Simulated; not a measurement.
## Optical response of a layer of MnSe (model structure)

Wanted: the polarisability per area and the absorbance of a MnSe (model structure) sheet. The structure is a model built here, which may or may not match a known phase.

Calculated with an electronic-structure code; DFT, PBE, plane-wave PAW, default files, scalar-relativistic, independent-particle optical response without local fields.

In doubt: warnings of the run leave room for a lower electronic state, so energies may not be the lowest and differences between runs may mislead.

### Step 1. The starting structure

The cell holds 4 atoms: 2 Se and 2 Mn. Its edges and angles: a = 4.367 Å, b = 4.367 Å, c = 30.158 Å, α = 90.0°, β = 90.0°, γ = 90.0°. All Zn replaced by Mn in a single layer of ZnSe. Vacuum lies along c. The height across the vacuum is the one that the program set for its solve, not the one typed.

### Step 2. Relaxation

Spectra hang on bond lengths, so the cell is first brought to its minimum.

This step: DFT, PBE, plane-wave PAW, default files, scalar-relativistic, relaxation.

input.yaml

```yaml
crystal:
  lattice:
    - [4.36740382, 0.0, 0.0]
    - [0.0, 4.36740382, 0.0]
    - [0.0, 0.0, 18.9900116]
  atoms:
    - { symbol: Se, position: [0.0, 0.0, 0.4162968] }
    - { symbol: Se, position: [0.5, 0.5, 0.5837032] }
    - { symbol: Mn, position: [0.0, 0.5, 0.5], spin: 4.0 }
    - { symbol: Mn, position: [0.5, 0.0, 0.5], spin: 4.0 }
  periodic: [true, true, false]
magnetization:
  spin_polarized: true
kpoints:
  mp_grid: { grid: [6, 6, 1] }
scf:
  occupations: { method: fermi_dirac, width: 0.05 }
hamiltonian:
  xc: pbe
  pseudopotentials: { kind: paw }
output:
  forces: true
  stress: true
relax:
  f_tol: 0.02
  max_steps: 50
  cell: {}
```

Run with:

```
$ dft run input.yaml --threads 4 --pin off --max-ram 8192MiB --backend cpu --events-out ev --progress --plain --runs-dir out
```

Numbers of over 12 decimals in the logs are rounded to 6 here.

Output:

```text
Warning: crystal.periodic: the lattice vector that does not repeat stood 0.000° off the slab's normal, 18.990 Å along it as the deck builds it. The run solves the slab on a vector along the normal, 30.158 Å long, with every atom where it was (on the deck's vector they left 15.81 Å outside them, and the widest stretch free of ions among them is 1.59 Å). A fractional position that the run reports is one of the run's ce [...]
crystal.periodic: the lattice vector that does not repeat stood 0.000° off the slab's normal, 18.990 Å along it as the deck builds it. The run solves the slab on a vector along the normal, 30.158 Å long, with every atom where it was (on the deck's vector they left 15.81 Å outside them, and the widest stretch free of ions among them is 1.59 Å). A fractional position that the run reports is one of the run's cell, which [...]
Engine: dft, x86_64-unknown-linux-gnu
Pseudopotentials: kind: paw
Pseudopotential: Se, paw, valence charge 16, recommended cutoff 420 eV (normal), Se.paw
Pseudopotential: Mn, paw, valence charge 15, recommended cutoff 420 eV (normal), Mn.paw
Functional definition: PBE
  parameter kappa = 0.804
  parameter beta = 0.066725
  exchange = pbe_x(kappa = kappa, mu = beta*pi^2/3)
  correlation = pbe_c(beta = beta)
Crystal: 4 atoms, lattice volume = 575.242 Å³
Basis set: ecut = 420 eV, 11293 PW (Γ), exchange–correlation on 60×60×432 points (8 copies of the dense FFT grid, shifted against one another)
Bands: 42, of which v1, the nominal top of the filled ones, is band 31 counted from 1 (30 counted from 0)
Symmetry: 16 space group operations
Space group: P4/nmm (ITA 129), of the structure as read, at distance tolerance 8.3e-5 Å
Magnetic group: BNS 129.411 (UNI 1071), of the structure as read, at distance tolerance 8.3e-5 Å
k-points: 10 of 36
Non-local potential: Se, projectors of the file, l = 0: 2, l = 1: 2, l = 2: 3, l = 3: 1
Non-local potential: Mn, projectors of the file, l = 0: 3, l = 1: 2, l = 2: 3, l = 3: 1
PAW form: soft (Blöchl's): semilocal exchange-correlation on the pseudo side does not see the compensation charge
PAW one-centre angular grid: Se, 590 points (default); XC on 64 Gauss nodes
PAW one-centre angular grid: Mn, 590 points (default); XC on 64 Gauss nodes
Initial density: superposition of atomic densities (neutral atoms: chi_scale 0, normalization atom)
Starting moments: Σ|m| = 8 μB on 2 of 4 sites
Initial wavefunctions: pseudopotential atomic-orbital guess
Functional: x = pbe(κ = 0.804, μ = 0.219515), c = pbe(β = 0.066725)
iter 1 solved again at ethr=1.66e-3 eV; its pass at ethr=3.10e-3 eV (dr2=1.03e0 eV) is discarded
SCF iter   1: F=—  HF=-18735.419227 eV  |F-HF|=—  |Δ(HF+E_count)|=         —  Δρ=1.79e-2 (↑1.79e-2 ↓1.15e-2)  dr2=9.99e-1  dr2_m=9.88e-1  M=9.475 μB ∫|m|=9.482 μB  β_m=0.30  ethr=1.66e-3  ⟨swp⟩=1.9  Hψ=6053  notcnv=0
Mixer restart at iter 1: flushing history
preconditioner: auto → LDOS  [metal: Δε(μ)=0.088 eV  Ē_g=7.358 eV  σ=0.050 eV  W_gap=0.40  n_scr=62 (ndim 8)  ℏωp=7.9 eV  f_vac=0.786  D(μ)=2.69/eV (n_scr^D=8)]
spin=Collinear: LDOS preconditioning applied to the charge; magnetization (m = ρ↑ − ρ↓) channel mixes plain (no charge-response kernel on spin).
SCF iter   2: F=—  HF=-18735.864526 eV  |F-HF|=—  |Δ(HF+E_count)|=   4.45e-1  Δρ=1.12e-2 (↑1.12e-2 ↓9.40e-3)  dr2=4.23e-1  dr2_m=4.98e-1  M=9.591 μB ∫|m|=9.599 μB  β_m=0.58  ethr=1.61e-3  ⟨swp⟩=3.4  Hψ=1341  notcnv=0  defer=3
SCF iter   3: F=—  HF=-18736.426967 eV  |F-HF|=—  |Δ(HF+E_count)|=   5.62e-1  Δρ=3.21e-3 (↑1.34e-3 ↓3.21e-3)  dr2=5.76e-2  dr2_m=2.08e-2  M=9.781 μB ∫|m|=9.794 μB  β_m=0.79  ethr=6.82e-4  ⟨swp⟩=4.1  Hψ=1759  notcnv=0  defer=27
SCF iter   4: F=—  HF=-18736.439675 eV  |F-HF|=—  |Δ(HF+E_count)|=         —  Δρ=6.49e-4 (↑6.49e-4 ↓3.08e-4)  dr2=1.95e-3  dr2_m=5.43e-4  M=9.829 μB ∫|m|=9.844 μB  β_m=0.79  ethr=9.29e-5  ⟨swp⟩=3.0  Hψ=1557  notcnv=0  defer=52
SCF iter   5: F=—  HF=-18736.440931 eV  |F-HF|=—  |Δ(HF+E_count)|=   1.26e-3  Δρ=1.95e-4 (↑1.50e-4 ↓1.95e-4)  dr2=4.15e-4  dr2_m=2.45e-5  M=9.845 μB ∫|m|=9.861 μB  β_m=0.79  ethr=3.14e-6  ⟨swp⟩=3.0  Hψ=1905  notcnv=0  defer=54
SCF iter   6: F=—  HF=-18736.441369 eV  |F-HF|=—  |Δ(HF+E_count)|=   4.38e-4  Δρ=1.44e-4 (↑1.44e-4 ↓1.21e-4)  dr2=1.02e-4  dr2_m=7.52e-5  M=9.853 μB ∫|m|=9.869 μB  β_m=0.81  ethr=6.70e-7  ⟨swp⟩=3.0  Hψ=1778  notcnv=0  defer=54
SCF iter   7: F=—  HF=-18736.441426 eV  |F-HF|=—  |Δ(HF+E_count)|=   5.66e-5  Δρ=6.59e-5 (↑6.59e-5 ↓4.33e-5)  dr2=3.67e-5  dr2_m=9.13e-6  M=9.856 μB ∫|m|=9.872 μB  β_m=0.74  ethr=1.64e-7  ⟨swp⟩=3.0  Hψ=1391  notcnv=0  defer=54
SCF iter   8: F=—  HF=-18736.441425 eV  |F-HF|=—  |Δ(HF+E_count)|=   1.17e-6  Δρ=1.48e-5 (↑1.48e-5 ↓1.35e-5)  dr2=2.74e-6  dr2_m=7.29e-8  M=9.858 μB ∫|m|=9.874 μB  β_m=0.75  ethr=5.92e-8  ⟨swp⟩=3.0  Hψ=1481  notcnv=0  defer=54
SCF iter   9: F=—  HF=-18736.441425 eV  |F-HF|=—  |Δ(HF+E_count)|=   3.37e-7  Δρ=3.16e-6 (↑3.16e-6 ↓2.85e-6)  dr2=8.25e-8  dr2_m=2.01e-8  M=9.858 μB ∫|m|=9.874 μB  β_m=0.80  ethr=4.43e-9  ⟨swp⟩=3.1  Hψ=1631  notcnv=0  defer=54
SCF iter  10: F=-18736.441426 eV  HF=-18736.441426 eV  |F-HF|=4.54e-8  |Δ(HF+E_count)|=   6.99e-7  Δρ=8.01e-7 (↑6.87e-7 ↓8.01e-7)  dr2=3.76e-9  dr2_m=1.82e-9  M=9.858 μB ∫|m|=9.874 μB  ethr=1.33e-10  ⟨swp⟩=3.6  Hψ=3616  notcnv=0
SCF 1 converged in 10 iterations: F = -18736.441426 eV  dr2 = 3.76e-9
  greatest PAW one-centre occupation: 1.003 electrons in one spin orbital (limit 2), on the Mn atom at site 3 (counted from 0), in its partial waves of l = 1
relax step   1: F+E_penalty+E_count = -18736.44142565 eV  Δ(F+E_penalty+E_count) = +0.000e0 eV  max|allowed force component| = 1.171e0 eV/Å  Δτ_max = 0.0000 Å  P = -1.885 N/m  Ω = 575.242 Å³  fix = [c, alpha, beta]  reactions: c +0.000 N/m  (10 SCF iters, dr2 threshold 1.00e-7 eV, accepted)
Crystal: 4 atoms, lattice volume = 572.308 Å³
Basis set: ecut = 420 eV, 11117 PW (Γ), exchange–correlation on 60×60×432 points (8 copies of the dense FFT grid, shifted against one another)
Initial density: handed on by an earlier stage of this run
Starting moments: Σ|m| = 8 μB on 2 of 4 sites; this step starts from the density that it was given
Initial wavefunctions: those handed on with the density
iter 1 solved again at ethr=3.13e-4 eV; its pass at ethr=3.10e-3 eV (dr2=1.94e-1 eV) is discarded
SCF iter   1: F=—  HF=-18736.671941 eV  |F-HF|=—  |Δ(HF+E_count)|=         —  Δρ=4.72e-3 (↑3.44e-3 ↓4.72e-3)  dr2=1.96e-1  dr2_m=6.96e-2  M=9.421 μB ∫|m|=9.434 μB  β_m=0.30  ethr=3.13e-4  ⟨swp⟩=3.2  Hψ=4397  notcnv=0
[...]
SCF iter   3: F=—  HF=-18736.687288 eV  |F-HF|=—  |Δ(HF+E_count)|=   1.16e-4  Δρ=8.48e-5 (↑8.48e-5 ↓4.93e-5)  dr2=1.05e-5  dr2_m=2.17e-5  M=9.450 μB ∫|m|=9.460 μB  β_m=0.77  ethr=5.33e-8  ⟨swp⟩=3.3  Hψ=1737  notcnv=0
SCF iter   4: F=—  HF=-18736.687303 eV  |F-HF|=—  |Δ(HF+E_count)|=   1.53e-5  Δρ=1.45e-5 (↑1.45e-5 ↓1.22e-5)  dr2=2.31e-6  dr2_m=1.81e-7  M=9.447 μB ∫|m|=9.458 μB  β_m=0.72  ethr=1.69e-8  ⟨swp⟩=2.8  Hψ=1606  notcnv=0
SCF iter   5: F=—  HF=-18736.687307 eV  |F-HF|=—  |Δ(HF+E_count)|=   4.16e-6  Δρ=3.32e-6 (↑3.32e-6 ↓3.32e-6)  dr2=3.96e-8  dr2_m=4.45e-8  M=9.447 μB ∫|m|=9.457 μB  β_m=0.73  ethr=3.72e-9  ⟨swp⟩=2.9  Hψ=1625  notcnv=0
SCF iter   6: F=-18736.687308 eV  HF=-18736.687308 eV  |F-HF|=7.37e-8  |Δ(HF+E_count)|=   7.66e-7  Δρ=2.76e-6 (↑2.76e-6 ↓1.95e-6)  dr2=1.63e-8  dr2_m=2.56e-8  M=9.447 μB ∫|m|=9.457 μB  ethr=6.39e-11  ⟨swp⟩=2.8  Hψ=3186  notcnv=0
SCF 3 converged in 6 iterations: F = -18736.687308 eV  dr2 = 1.63e-8
relax step   3: F+E_penalty+E_count = -18736.68730818 eV  Δ(F+E_penalty+E_count) = -1.649e-3 eV  max|allowed force component| = 3.850e-2 eV/Å  Δτ_max = 0.0124 Å  P = -0.045 N/m  Ω = 572.139 Å³  energy of the carried Pulay correction = +1.020e-4 eV  fix = [c, alpha, beta]  reactions: c +0.000 N/m  (6 SCF iters, dr2 threshold 4.00e-7 eV, accepted)
[...]
relax step   4: F+E_penalty+E_count = -18736.68771481 eV  Δ(F+E_penalty+E_count) = -4.066e-4 eV  max|allowed force component| = 3.140e-3 eV/Å  Δτ_max = 0.0105 Å  P = +0.028 N/m  Ω = 572.684 Å³  energy of the carried Pulay correction = +8.408e-5 eV  fix = [c, alpha, beta]  reactions: c +0.000 N/m  (6 SCF iters, dr2 threshold 9.27e-8 eV, accepted)
Initial wavefunctions: pseudopotential atomic-orbital guess (no wavefunctions were taken with the density)
iter 1 solved again at ethr=1.92e-6 eV; its pass at ethr=3.10e-3 eV (dr2=1.19e-3 eV) is discarded
SCF iter   1: F=—  HF=-18736.687602 eV  |F-HF|=—  |Δ(HF+E_count)|=         —  Δρ=3.65e-6 (↑2.99e-6 ↓3.65e-6)  dr2=5.76e-8  dr2_m=1.31e-8  M=9.415 μB ∫|m|=9.426 μB  β_m=0.65  ethr=1.92e-6  ⟨swp⟩=4.5  Hψ=7629  notcnv=0
eigensolver tolerance schedule: the retry pair's looser diagonalisation over-reported the residual by 20634.23 of it (diagonalisation noise at an unbounded share of the residual, at the tolerance the schedule requests for it); recorded, not acted on — ethr = c·dr2/N_el stays at c = 1.0e-1
preconditioner: auto → LDOS  [metal: Δε(μ)=0.079 eV  Ē_g=7.904 eV  σ=0.050 eV  W_gap=0.36  n_scr=12 (ndim 8)  ℏωp=7.9 eV  f_vac=0.806  D(μ)=2.64/eV (n_scr^D=8)]
spin=Collinear: LDOS preconditioning applied to the charge; magnetization (m = ρ↑ − ρ↓) channel mixes plain (no charge-response kernel on spin).
SCF iter   2: F=—  HF=-18736.687628 eV  |F-HF|=—  |Δ(HF+E_count)|=   2.58e-5  Δρ=3.04e-6 (↑3.04e-6 ↓2.22e-6)  dr2=8.72e-8  dr2_m=1.63e-9  M=9.415 μB ∫|m|=9.426 μB  β_m=0.37  ethr=9.29e-11  ⟨swp⟩=5.3  Hψ=2668  notcnv=0
SCF iter   3: F=—  HF=-18736.687628 eV  |F-HF|=—  |Δ(HF+E_count)|=   3.07e-9  Δρ=1.43e-6 (↑8.08e-7 ↓1.43e-6)  dr2=1.44e-8  dr2_m=1.24e-9  M=9.415 μB ∫|m|=9.426 μB  β_m=0.69  ethr=9.29e-11  ⟨swp⟩=2.5  Hψ=1446  notcnv=0
SCF iter   4: F=—  HF=-18736.687628 eV  |F-HF|=—  |Δ(HF+E_count)|=   1.50e-8  Δρ=6.60e-7 (↑6.60e-7 ↓5.64e-7)  dr2=3.63e-9  dr2_m=1.25e-10  M=9.415 μB ∫|m|=9.426 μB  β_m=0.65  ethr=2.32e-11  ⟨swp⟩=2.8  Hψ=1689  notcnv=0
SCF iter   5: F=—  HF=-18736.687628 eV  |F-HF|=—  |Δ(HF+E_count)|=   4.67e-9  Δρ=2.61e-7 (↑2.61e-7 ↓2.49e-7)  dr2=5.40e-10  dr2_m=2.52e-11  M=9.415 μB ∫|m|=9.426 μB  β_m=0.60  ethr=5.86e-12  ⟨swp⟩=3.6  Hψ=1790  notcnv=0
SCF iter   6: F=—  HF=-18736.687628 eV  |F-HF|=—  |Δ(HF+E_count)|=   3.78e-9  Δρ=1.34e-7 (↑9.62e-8 ↓1.34e-7)  dr2=1.18e-10  dr2_m=4.35e-12  M=9.415 μB ∫|m|=9.426 μB  β_m=0.59  ethr=1.00e-12  ⟨swp⟩=2.9  Hψ=1529  notcnv=0
SCF iter   7: F=-18736.687628 eV  HF=-18736.687628 eV  |F-HF|=1.67e-10  |Δ(HF+E_count)|=  1.67e-10  Δρ=3.85e-8 (↑9.08e-9 ↓3.85e-8)  dr2=5.66e-12  dr2_m=2.54e-12  M=9.415 μB ∫|m|=9.426 μB  ethr=1.00e-12  ⟨swp⟩=7.3  Hψ=4599  notcnv=0
SCF 5 converged in 7 iterations: F = -18736.687628 eV  dr2 = 5.66e-12
relax step   5: F+E_penalty+E_count = -18736.68762769 eV  Δ(F+E_penalty+E_count) = +8.712e-5 eV  max|allowed force component| = 3.130e-3 eV/Å  Δτ_max = 0.0000 Å  P = +0.028 N/m  Ω = 572.684 Å³  fix = [c, alpha, beta]  reactions: c +0.000 N/m  stress off target by 2.79e-2 N/m on what of the cell is left free  SCF on the basis re-selected at this cell (its energy is not comparable with the rows above)  (7 SCF iters)
basis re-selected at this cell: Δ(F+E_penalty+E_count) = +8.712e-5 eV, ΔP = +0.000 N/m vs the last step (what re-selecting the basis moved, of the pressure what is left beyond the Pulay correction that the steps carried, after the strain that the cell walked since its last selection, with what the two solves' SCF thresholds leave and, on support functions, any second-order correction that the steps lacked; it is no m [...]
WARN: an SCF from antiferromagnetic starting moments (0.00, 0.00, -4.20, 4.20 Bohr magnetons, atom by atom) was not made, by what the run has read of turns of its moments that order reads lower: the deck asks for what bars it, or types moments that do (magnetization.spin_polarized, in the input reference, names some of the keys), or the run goes by scf.lower_state_search: light, the default, which as a rule tries one only behind a close that has lost an order of both signs, or on which an open d or half-filled 4f shell of a PAW file has lost a moment that was set nearer to Hund's than to what is left; [rest of the remark cut]
SCF converged after 7 iterations
Magnetization: 9.4152 μB (35.7076 up, 26.2924 down)
Absolute magnetization: 9.4183 μB (∫|ρ↑−ρ↓|, with the PAW one-centre terms)
Spin contamination: 0.0642 ħ² per cell (⟨S²⟩ above its minimum at these occupations)
Per-site moments (μB) at R_I (Å): [(0.095489, 1.062030), (0.095489, 1.062030), (4.104813, 1.062030), (4.104813, 1.062030)]
Free energy (F): -18736.687628 eV
Harris-Foulkes:  -18736.687628 eV  (|F-HF|=1.67e-10)
Internal energy: -18736.664644 eV  (E = F + TS)
E sigma→0 (E₀):  -18736.676136 eV
Entropy (-TS):   -0.022984 eV (-5.746 meV/atom)
Fermi energy:    -4.973173 eV
--- Per-component energies (eV) ---
  E_band       = -2267.553974
  E_kinetic    = 834.896023
  E_local      = -125367.311817  (includes V_loc(G=0)·N_el)
  E_nonlocal   = -687.803961
  E_hartree    = 61805.086542
  E_xc         = -429.524970
  E_vxc        = -478.798458  (∫ρ·V_xc dr)
  E_paw        = -6435.570641  (= ΣΔE_a)
  E_vpaw       = -178.707250  (= ΣTr[D̂ρ^β])
  E_aug_tail   = -0.001264  (compensation charges beyond the density's cutoff)
  E_ewald      = 51543.565444
  E_smearing   = -0.022984  (= −TS)
  E_closure    = 0.000000  (closes the sum)
  Σ components = -18736.687628   (vs F -18736.687628, Δ=0.00e0)
--- Forces (eV/Å), atoms counted from 1 ---
  atom   1  Se     0.00000000     0.00000000     0.00312956
  atom   2  Se     0.00000000     0.00000000    -0.00312956
  atom   3  Mn     0.00000000     0.00000000     0.00000000
  atom   4  Mn     0.00000000     0.00000000     0.00000000
  max |Σ_I F_I| component: 0.00e0 eV/Å
--- 2D stress c σ (N/m, compression-positive) ---
        0.027884       0.000000       0.000000
        0.000000       0.027884       0.000000
        0.000000       0.000000       0.000000
  P = ½ c Tr σ = 0.0279 N/m
--- Relaxed structure (4 steps of the walk, 4 accepted, 1 SCFs on fresh bases) ---
  F+E_penalty+E_count = -18736.68762769 eV   max|allowed force component| = 3.130e-3 eV/Å   (the final SCF, on the basis selected at the relaxed cell)
  cell:  # Å, volume = 572.6841 Å³
    - [4.357683, 0, 0.0]
    - [0, 4.357683, 0.0]
    - [0.0, 0.0, 30.158099]
  atoms:
    - { symbol: Se, position: [0.0, 0.0, 0.269360] }
    - { symbol: Se, position: [0.500000, 0.500000, 0.360322] }
    - { symbol: Mn, position: [0.0, 0.500000, 0.314841] }
    - { symbol: Mn, position: [0.500000, 0.0, 0.314841] }
```

The job ended after 33 s (4 threads of Intel Xeon 6975P-C (Granite Rapids), shared host; peak memory 1.3 GiB; 2 min of CPU time).

With the open boundary the program solves in a cell lengthened to 30.2 Å along the normal; volumes below are of that cell.

The steps of the relaxation:

```csv
step,energy less that of the first step (eV),largest force component (eV/Å),volume (Å³)
1,0.0000,1.1707,575.24
2,-0.2442,0.0914,572.31
3,-0.2459,0.0385,572.14
4,-0.2463,0.0031,572.68
5*,-0.2462,0.0031,572.68
```

Relaxation steps marked * repeat the geometry before them on a plane-wave basis chosen anew for their cell, so energy and pressure can jump there.

Forces are held to the 16 operations that the run works with; a distortion that breaks them can't arise in this run.

```csv
cell as run,before,after,change
a (Å),4.367,4.358,-0.2 %
b (Å),4.367,4.358,-0.2 %
```

The atoms that moved most (Å, along periodic axes as changes of fractional coordinates times the final cell, across vacuum about the mean position):

```csv
atom,dx,dy,dz,length
Se2,0.000,0.000,-0.218,0.218
Se1,0.000,0.000,0.218,0.218
```

The relaxation ends with a largest force component of 0.0031 eV/Å.

[end of part 1 of 2]

[Logs are printed without paths, hosts, clocks, repeated set-up lines and the standing remarks that a program may print on its own settings, such as how far it seeks lower states.]

[Hosts, paths, dates, database ids (printed as entryN), source tags and the programs' standing remarks are cut or masked in the printed files.]
